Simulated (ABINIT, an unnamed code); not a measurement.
**ZrSe2 (P-3m1): one start, several treatments of the self-energy**

How much does the gap of ZrSe2 (P-3m1) depend on the approximation to the self-energy?

Calculated with ABINIT 10.8.3; PBE and many-body steps on it, plane waves.

**What was measured.**

- Gap 1.2 eV: fundamental indirect gap, quoted from earlier experiment; bulk crystal (quoted in “Stress-Tuned Optical Transitions in Layered 1T-MX2 (M= Hf, Zr, Sn; X= S, Se) Crystals”, 2022, arxiv:2210.12074).

**1. Starting point**

The structure is trigonal, space group P-3m1 (No. 164). Conventional cell: a = 3.766 Å, b = 3.766 Å, c = 6.150 Å, α = 90.00°, β = 90.00°, γ = 120.00°. Nearest to Zr lie 6 Se at 2.69 Å. Se has 3 Zr at 2.69 Å nearest. Farther neighbours and most contacts between anions are not listed.

Structure file:

```cif
data_structure
_symmetry_space_group_name_H-M 'P 1'
_symmetry_Int_Tables_number 1
_cell_length_a 3.7660
_cell_length_b 3.7660
_cell_length_c 6.1500
_cell_angle_alpha 90.000
_cell_angle_beta 90.000
_cell_angle_gamma 120.000
_cell_volume 75.54
loop_
_atom_site_label
_atom_site_type_symbol
_atom_site_fract_x
_atom_site_fract_y
_atom_site_fract_z
_atom_site_occupancy
Zr1 Zr 0.00000 0.00000 0.00000 1
Se2 Se 0.66667 0.33333 0.74195 1
Se3 Se 0.33333 0.66667 0.25805 1
```

 The runs that relaxed it are not among those shown.

**2. Empty states on the mesh, 3×3×2 mesh, 515 bands**

This step: ABINIT 10.8.3; DFT, PBE, plane waves, norm-conserving pseudopotentials.

The sums over transitions need many empty states on a uniform mesh; this step solves for them.

The input, run.abi:

```
acell 3*1.0 Angstrom
rprim 
  3.765999999623 0.000000000087 0.000000000000
  -1.882999999887 3.261451670282 0.000000000000
  0.000000000000 0.000000000000 6.150000000000
ntypat 2
znucl 40 34
natom 3
typat 1 2 2
xred 
  -0.000000000000 -0.000000000000 0.000000000000
  0.666666666667 0.333333333333 0.741954167904
  0.333333333333 0.666666666667 0.258045832096
pp_dirpath "pseudos"
pseudos "Zr.upf, Se.upf"
ecut 39
ngkpt 3 3 2
nshiftk 1
shiftk 0 0 0
kptopt 1
chksymbreak 0
irdden 1
istwfk *1
nband 515
prtvol 0
optdriver 6
gwr_task "HDIAGO"
paral_kgb 0
occopt 1
indata_prefix "in"
outdata_prefix "out"
tmpdata_prefix "tmp"
```

The run is started by

```bash
OMP_NUM_THREADS=1 mpirun -n 8 abinit run.abi > log
```

The log of the run:

```text
.Version 10.8.3 of ABINIT. v10.8.2 released Aug 2026.

 Symmetries : space group P-3 m 1 (#164); Bravais hP (primitive hexag.)
[... echo of the input left out ...]
== DATASET  1 ==================================================================
-   mpi_nproc: 8, omp_nthreads: 1 (-1 if OMP is not activated)

--- !DatasetInfo
iteration_state: {dtset: 1, }
dimensions: {natom: 3, nkpt: 6, mband: 515, nsppol: 1, nspinor: 1, nspden: 1, mpw: 5958, }
cutoff_energies: {ecut:  39.0, pawecutdg:  -1.0, }
[...]
Indirect band gap semiconductor
 Fundamental gap:     0.472 (eV)
   VBM:     5.361 (eV) at k: [ 0.0000E+00,  0.0000E+00,  0.0000E+00]
   CBM:     5.833 (eV) at k: [ 3.3333E-01,  0.0000E+00,  5.0000E-01]
 Direct gap:         1.017 (eV) at k: [ 0.0000E+00,  0.0000E+00,  0.0000E+00]

== END DATASET(S) ==============================================================
================================================================================

 -outvars: echo values of variables after computation  --------
           etotal      0.0000000000E+00
            nband         515
             nkpt           6
          spgroup         164
 [... the other variables as echoed above ...]

 Calculation completed.
```

Wall time 1.9 min (8 MPI ranks of Arm Neoverse V2, shared host); peak memory 14 GiB; 15 min of CPU time.

Numbers from this step:

- gap: 0.4718 eV
- k of the valence top: 0, 0, 0
- k of the conduction bottom: 0.3333, 0, 0.5
- least direct gap: 1.017 eV
- k points computed: 6
- lowest point of the top converged band, above the valence top: 187.6945 eV

On this mesh the gap is 0.472 eV.

The density comes from a self-consistent run that is not shown.

**3. Screening, 3×3×2 mesh, 219 bands, screening to 176.9 eV**

The RPA dielectric matrix is built and inverted for each q.

This step: RPA screening on PBE, plane waves, norm-conserving pseudopotentials.

run.abi: that of step 2 with these lines changed.

```diff
@@ -21,10 +21,11 @@
 chksymbreak 0
-irdden 1
 istwfk *1
-nband 515
-prtvol 0
-optdriver 6
-gwr_task "HDIAGO"
-paral_kgb 0
 occopt 1
+irdwfk 1
+optdriver 3
+nband 219
+ecuteps 6.5
+inclvkb 2
+awtr 1
+symchi 1
 indata_prefix "in"
```

The log of the run:

```text
.Version 10.8.3 of ABINIT. v10.8.2 released Aug 2026.

 Symmetries : space group P-3 m 1 (#164); Bravais hP (primitive hexag.)
[... echo of the input left out ...]
== DATASET  1 ==================================================================
-   mpi_nproc: 8, omp_nthreads: 1 (-1 if OMP is not activated)

--- !DatasetInfo
iteration_state: {dtset: 1, }
dimensions: {natom: 3, nkpt: 6, mband: 219, nsppol: 1, nspinor: 1, nspden: 1, mpw: 5958, }
cutoff_energies: {ecut:  39.0, pawecutdg:  -1.0, }
electrons: {nelect:   4.40000000E+01, charge:   0.00000000E+00, occopt:   1.00000000E+00, tsmear:   1.00000000E-02, }

 SCREENING: Calculation of the susceptibility and dielectric matrices

 Based on a program developped by R.W. Godby, V. Olevano, G. Onida, and L. Reining.
 Incorporated in ABINIT by V. Olevano, G.-M. Rignanese, and M. Torrent.
.Using double precision arithmetic ; gwpc =  8

[... cell and pseudopotentials left out ...]
--------------------------------------------------------------------------------

 ==== K-mesh for the wavefunctions ====
 Number of points in the irreducible wedge :     6
[... list of points left out ...]
 Together with 12 symmetry operations and time-reversal symmetry
 yields    18 points in the full Brillouin Zone.

 ==== Q-mesh for the screening function ====
 Number of points in the irreducible wedge :     6
[... list of points left out ...]
 Together with 12 symmetry operations and time-reversal symmetry
 yields    18 points in the full Brillouin Zone.

 setmesh: FFT mesh size selected  =    25x   25x   45
          total number of points  =        28125

 vcoul_init : cutoff-mode = AUXILIARY_FUNCTION
 q-points for optical limit:   1
     1)      0.000010    0.000020    0.000030

- screening: taking advantage of time-reversal symmetry
- Maximum band index for partially occupied states nbvw = 22
- Remaining bands to be divided among processors   nbcw = 197
- Number of bands treated by each node ~24

 Number of electrons calculated from density =   44.0000; Expected =   44.0000
 average of density, n =  0.086316
 r_s =    1.4037
 omega_plasma =   28.3400 [eV]

 calculating chi0 at frequencies [eV] :
  1    0.000000E+00    0.000000E+00
  2    0.000000E+00    2.834004E+01

--------------------------------------------------------------------------------
  q-point number  1        q = ( 0.000000, 0.000000, 0.000000) [r.l.u.]
--------------------------------------------------------------------------------
[... chi0 elements left out ...]
 For q-point:  0.000010 0.000020 0.000030
  dielectric constant =  33.1680
  dielectric constant without local fields =  38.2726

  Average fulfillment of the sum rule on Im[epsilon] for q-point    1 :     75.44  [%]
[... wings left out ...]
  q-point number  2        q = ( 0.333333, 0.000000, 0.000000) [r.l.u.]
--------------------------------------------------------------------------------
[... chi0 elements left out ...]
  Average fulfillment of the sum rule on Im[epsilon] for q-point    2 :     79.48  [%]

 [... 4 further q-points ...]
```

It took 30 s on 8 MPI ranks; peak memory 1.9 GiB.

Numbers from this step:

```
ε∞ with local fields, on this mesh, along the program's q direction : 33.17
the same without local fields                                       : 38.27
plasma frequency                                                    : 28.34 eV
plane waves in the screening matrix                                 : 391
```

Local fields lower ε∞ by 13 %. On a Γ-centred mesh this coarse the value itself is usually too large, while a short band sum pulls it down.

**4. G0W0, Godby-Needs plasmon pole**

The self-energy is evaluated for the states that the input lists, and the levels follow from it, in one-shot runs by the linearised quasiparticle equation.

This step: G0W0 on PBE, plane waves, norm-conserving pseudopotentials.

run.abi: that of step 3 with these lines changed.

```diff
@@ -24,8 +24,17 @@
 irdwfk 1
-optdriver 3
+optdriver 4
 nband 219
+gwcalctyp 0
+ecutsigx 39
+symsigma 1
+nkptgw 2
+kptgw 
+  0.0000000000 0.0000000000 0.0000000000
+  0.3333333333 0.0000000000 0.5000000000
+bdgw 
+  20 24
+  21 24
 ecuteps 6.5
-inclvkb 2
-awtr 1
-symchi 1
+irdscr 1
+ppmodel 1
 indata_prefix "in"
```

The log of the run:

```text
.Version 10.8.3 of ABINIT. v10.8.2 released Aug 2026.

 Symmetries : space group P-3 m 1 (#164); Bravais hP (primitive hexag.)
[... echo of the input left out ...]
== DATASET  1 ==================================================================
-   mpi_nproc: 8, omp_nthreads: 1 (-1 if OMP is not activated)

--- !DatasetInfo
iteration_state: {dtset: 1, }
dimensions: {natom: 3, nkpt: 6, mband: 219, nsppol: 1, nspinor: 1, nspden: 1, mpw: 5958, }
cutoff_energies: {ecut:  39.0, pawecutdg:  -1.0, }
electrons: {nelect:   4.40000000E+01, charge:   0.00000000E+00, occopt:   1.00000000E+00, tsmear:   1.00000000E-02, }

 SIGMA: Calculation of the GW corrections

 Based on a program developped by R.W. Godby, V. Olevano, G. Onida, and L. Reining.
 Incorporated in ABINIT by V. Olevano, G.-M. Rignanese, and M. Torrent.
.Using double precision arithmetic ; gwpc =  8

[... cell and pseudopotentials left out ...]
--------------------------------------------------------------------------------

 ==== K-mesh for the wavefunctions ====
 Number of points in the irreducible wedge :     6
[... list of points left out ...]
 Together with 12 symmetry operations and time-reversal symmetry
 yields    18 points in the full Brillouin Zone.

 ==== Q-mesh for screening function ====
 Number of points in the irreducible wedge :     6
[... list of points left out ...]
 Together with 12 symmetry operations and time-reversal symmetry
 yields    18 points in the full Brillouin Zone.

 vcoul_init : cutoff-mode = AUXILIARY_FUNCTION
 q-points for optical limit:   1
     1)      0.000010    0.000020    0.000030
 setmesh: FFT mesh size selected  =    36x   36x   72
          total number of points  =        93312

 Number of electrons calculated from density =   44.0000; Expected =   44.0000
 average of density, n =  0.086316
 r_s =    1.4037
 omega_plasma =   28.3400 [eV]

 === KS Band Gaps ===
  >>>> For spin  1
   Minimum direct gap =   1.0175 [eV], located at k-point      :   0.0000  0.0000  0.0000
   Fundamental gap    =   0.4718 [eV], Top of valence bands at :   0.0000  0.0000  0.0000
                                       Bottom of conduction at :   0.3333  0.0000  0.5000
 SIGMA fundamental parameters:
 PLASMON POLE MODEL  1
 number of plane-waves for SigmaX                 5907
 number of plane-waves for SigmaC and W            391
 number of plane-waves for wavefunctions          5907
 number of bands                                   219
 number of independent spin polarizations            1
 number of spinorial components                      1
 number of k-points in IBZ                           6
 number of q-points in IBZ                           6
 number of symmetry operations                      12
 number of k-points in BZ                           18
 number of q-points in BZ                           18
 number of frequencies for dSigma/dE                 9
 frequency step for dSigma/dE [eV]                0.25
 number of omega for Sigma on real axis              0
 max omega for Sigma on real axis  [eV]           0.00
 zcut for avoiding poles [eV]                     0.10

 EPSILON^-1 parameters (SCR file):
 dimension of the eps^-1 matrix on file            391
 dimension of the eps^-1 matrix used               391
 number of plane-waves for wavefunctions          5907
 number of bands                                   219
 number of q-points in IBZ                           6
 number of frequencies                               2
 number of real frequencies                          1
 number of imag frequencies                          1

 matrix elements of self-energy operator (all in [eV])

 Perturbative Calculation

--- !SelfEnergy_ee
iteration_state: {dtset: 1, }
kpoint     : [   0.000,    0.000,    0.000, ]
spin       : 1
KS_gap     :    1.017
QP_gap     :    2.527
Delta_QP_KS:    1.509
data: !SigmaeeData |
     Band     E0 <VxcDFT>   SigX SigC(E0)      Z dSigC/dE  Sig(E)    E-E0       E
       20   5.323 -14.283 -17.553   1.896   0.788  -0.269 -15.365  -1.083   4.240
       21   5.323 -14.283 -17.553   1.896   0.788  -0.269 -15.365  -1.083   4.240
       22   5.361 -14.154 -17.165   1.712   0.787  -0.270 -15.177  -1.023   4.339
       23   6.379 -13.953  -8.204  -5.127   0.781  -0.280 -13.467   0.486   6.865
       24   6.379 -13.953  -8.204  -5.127   0.781  -0.280 -13.467   0.486   6.865

--- !SelfEnergy_ee
iteration_state: {dtset: 1, }
kpoint     : [   0.333,    0.000,    0.500, ]
spin       : 1
KS_gap     :    1.575
QP_gap     :    2.760
Delta_QP_KS:    1.185
data: !SigmaeeData |
     Band     E0 <VxcDFT>   SigX SigC(E0)      Z dSigC/dE  Sig(E)    E-E0       E
       21   4.146 -13.339 -16.552   1.981   0.784  -0.276 -14.304  -0.965   3.180
       22   4.258 -13.675 -16.777   1.894   0.785  -0.275 -14.622  -0.948   3.310
       23   5.833 -13.008  -8.243  -4.464   0.788  -0.269 -12.771   0.237   6.070
       24   7.752 -14.875  -8.837  -5.476   0.769  -0.301 -14.443   0.432   8.184

== END DATASET(S) ==============================================================
================================================================================

 -outvars: echo values of variables after computation  --------
           etotal      0.0000000000E+00
            nband         219
             nkpt           6
          spgroup         164
 [... the other variables as echoed above ...]

 Calculation completed.
```

Elapsed: 16 s, on 8 MPI ranks; peak memory 1.8 GiB; 2.1 min of CPU time.

This step gave:

| Item | Value |
| --- | --- |
| G0W0 gap on the points computed | 1.731 eV |
| starting gap on the mesh | 0.4718 eV |
| k of the valence top | 0, 0, 0 |
| k of the conduction bottom | 0.3333, 0, 0.5 |
| Z at the valence top | 0.787 |
| Z at the conduction bottom | 0.788 |
| least direct G0W0 gap on the computed points | 2.526 eV |

The gap on the mesh goes from 0.47 eV to 1.73 eV, a correction of +1.26 eV.

**5. G0W0, von der Linden-Horsch plasmon pole**

run.abi: that of step 4 with these lines changed.

```diff
@@ -38,3 +38,3 @@
 irdscr 1
-ppmodel 1
+ppmodel 3
 indata_prefix "in"
```

The log of the run:

```text
.Version 10.8.3 of ABINIT. v10.8.2 released Aug 2026.

 Symmetries : space group P-3 m 1 (#164); Bravais hP (primitive hexag.)
[... echo of the input left out ...]
== DATASET  1 ==================================================================
-   mpi_nproc: 8, omp_nthreads: 1 (-1 if OMP is not activated)

--- !DatasetInfo
iteration_state: {dtset: 1, }
dimensions: {natom: 3, nkpt: 6, mband: 219, nsppol: 1, nspinor: 1, nspden: 1, mpw: 5958, }
cutoff_energies: {ecut:  39.0, pawecutdg:  -1.0, }
electrons: {nelect:   4.40000000E+01, charge:   0.00000000E+00, occopt:   1.00000000E+00, tsmear:   1.00000000E-02, }

 SIGMA: Calculation of the GW corrections

 Based on a program developped by R.W. Godby, V. Olevano, G. Onida, and L. Reining.
 Incorporated in ABINIT by V. Olevano, G.-M. Rignanese, and M. Torrent.
.Using double precision arithmetic ; gwpc =  8

[... cell and pseudopotentials left out ...]
--------------------------------------------------------------------------------

 ==== K-mesh for the wavefunctions ====
 Number of points in the irreducible wedge :     6
[... list of points left out ...]
 Together with 12 symmetry operations and time-reversal symmetry
 yields    18 points in the full Brillouin Zone.

 ==== Q-mesh for screening function ====
 Number of points in the irreducible wedge :     6
[... list of points left out ...]
 Together with 12 symmetry operations and time-reversal symmetry
 yields    18 points in the full Brillouin Zone.

 vcoul_init : cutoff-mode = AUXILIARY_FUNCTION
 q-points for optical limit:   1
     1)      0.000010    0.000020    0.000030
 setmesh: FFT mesh size selected  =    36x   36x   72
          total number of points  =        93312

 Number of electrons calculated from density =   44.0000; Expected =   44.0000
[...]
number of omega for Sigma on real axis              0
 max omega for Sigma on real axis  [eV]           0.00
 zcut for avoiding poles [eV]                     0.10

 EPSILON^-1 parameters (SCR file):
 dimension of the eps^-1 matrix on file            391
 dimension of the eps^-1 matrix used               391
 number of plane-waves for wavefunctions          5907
 number of bands                                   219
 number of q-points in IBZ                           6
 number of frequencies                               2
 number of real frequencies                          1
 number of imag frequencies                          1

 matrix elements of self-energy operator (all in [eV])

 Perturbative Calculation

--- !SelfEnergy_ee
iteration_state: {dtset: 1, }
kpoint     : [   0.000,    0.000,    0.000, ]
spin       : 1
KS_gap     :    1.017
QP_gap     :    2.656
Delta_QP_KS:    1.638
data: !SigmaeeData |
     Band     E0 <VxcDFT>   SigX SigC(E0)      Z dSigC/dE  Sig(E)    E-E0       E
       20   5.323 -14.283 -17.553   1.401   0.848  -0.180 -15.868  -1.585   3.738
       21   5.323 -14.283 -17.553   1.401   0.848  -0.180 -15.868  -1.585   3.738
       22   5.361 -14.154 -17.165   1.217   0.847  -0.181 -15.673  -1.519   3.842
[...]
--- !SelfEnergy_ee
iteration_state: {dtset: 1, }
kpoint     : [   0.333,    0.000,    0.500, ]
spin       : 1
KS_gap     :    1.575
QP_gap     :    2.877
Delta_QP_KS:    1.301
data: !SigmaeeData |
     Band     E0 <VxcDFT>   SigX SigC(E0)      Z dSigC/dE  Sig(E)    E-E0       E
[...]
23   5.833 -13.008  -8.243  -4.984   0.847  -0.180 -13.194  -0.186   5.647
       24   7.752 -14.875  -8.837  -5.872   0.836  -0.196 -14.737   0.138   7.890

== END DATASET(S) ==============================================================
================================================================================

 -outvars: echo values of variables after computation  --------
           etotal      0.0000000000E+00
            nband         219
             nkpt           6
          spgroup         164
 [... the other variables as echoed above ...]

 Calculation completed.
```

Run time: 7.9 s. Hardware: 8 MPI ranks; peak memory 1.6 GiB; 62 s of CPU time.

This step gave:

```yaml
g0w0_gap_on_the_points_computed: 1.805 eV
starting_gap_on_the_mesh: 0.4718 eV
k_of_the_valence_top: 0, 0, 0
k_of_the_conduction_bottom: 0.3333, 0, 0.5
z_at_the_valence_top: 0.847
z_at_the_conduction_bottom: 0.847
least_direct_g0w0_gap_on_the_computed_points: 2.656 eV
```

Against G0W0 in ABINIT (3×3×2 mesh, 219 bands, screening to 176.9 eV, Godby-Needs plasmon pole), the gap moves by +0.074 eV.

**6. G0W0, Hybertsen-Louie plasmon pole**

run.abi: that of step 5 with these lines changed.

```diff
@@ -38,3 +38,3 @@
 irdscr 1
-ppmodel 3
+ppmodel 2
 indata_prefix "in"
```

The log of the run:

```text
.Version 10.8.3 of ABINIT. v10.8.2 released Aug 2026.

 Symmetries : space group P-3 m 1 (#164); Bravais hP (primitive hexag.)
[... echo of the input left out ...]
== DATASET  1 ==================================================================
-   mpi_nproc: 8, omp_nthreads: 1 (-1 if OMP is not activated)

--- !DatasetInfo
iteration_state: {dtset: 1, }
dimensions: {natom: 3, nkpt: 6, mband: 219, nsppol: 1, nspinor: 1, nspden: 1, mpw: 5958, }
cutoff_energies: {ecut:  39.0, pawecutdg:  -1.0, }
[...]
Band     E0 <VxcDFT>   SigX SigC(E0)      Z dSigC/dE  Sig(E)    E-E0       E
[...]
23   5.833 -13.008  -8.243  -4.792   0.845  -0.184 -13.032  -0.024   5.810
       24   7.752 -14.875  -8.837  -5.663   0.838  -0.194 -14.562   0.313   8.066

== END DATASET(S) ==============================================================
================================================================================

 -outvars: echo values of variables after computation  --------
           etotal      0.0000000000E+00
            nband         219
             nkpt           6
          spgroup         164
 [... the other variables as echoed above ...]

 Calculation completed.
```

Run time: 15 s. Hardware: 8 MPI ranks; peak memory 1.7 GiB; 2 min of CPU time.

Numbers from this step:

| Quantity | Value |
| --- | --- |
| G0W0 gap on the points computed | 1.880 eV |
| starting gap on the mesh | 0.4718 eV |
| k of the valence top | 0, 0, 0 |
| k of the conduction bottom | 0.3333, 0, 0.5 |
| least direct G0W0 gap on the computed points | 2.748 eV |

Against G0W0 in ABINIT (3×3×2 mesh, 219 bands, screening to 176.9 eV, Godby-Needs plasmon pole), the gap moves by +0.149 eV.

(Continued in part 2 of 2.)

[Paths, hosts, dates, memory and timing lines, banners, echoed tables and standing remarks are left out of the program output.]

[Logs are printed without paths, hosts, clocks, repeated set-up lines and the standing remarks that a program may print on its own settings, such as how far it seeks lower states.]

[Runs of the session that timed out or met a known fault of the program may be left out.]

[Hosts, paths, dates, database ids (printed as entryN), source tags and the programs' standing remarks are cut or masked in the printed files.]

[G0W0 gaps are taken among the corrected bands and points alone; a level outside them can change the order at an edge.]

[Where the unnamed code stands beside ABINIT at settings called matched, ABINIT's density can come from a denser mesh and the files from another edition; pairs whose starting gaps differed by over 0.03 eV were left out, so agreement reads better than it is.]
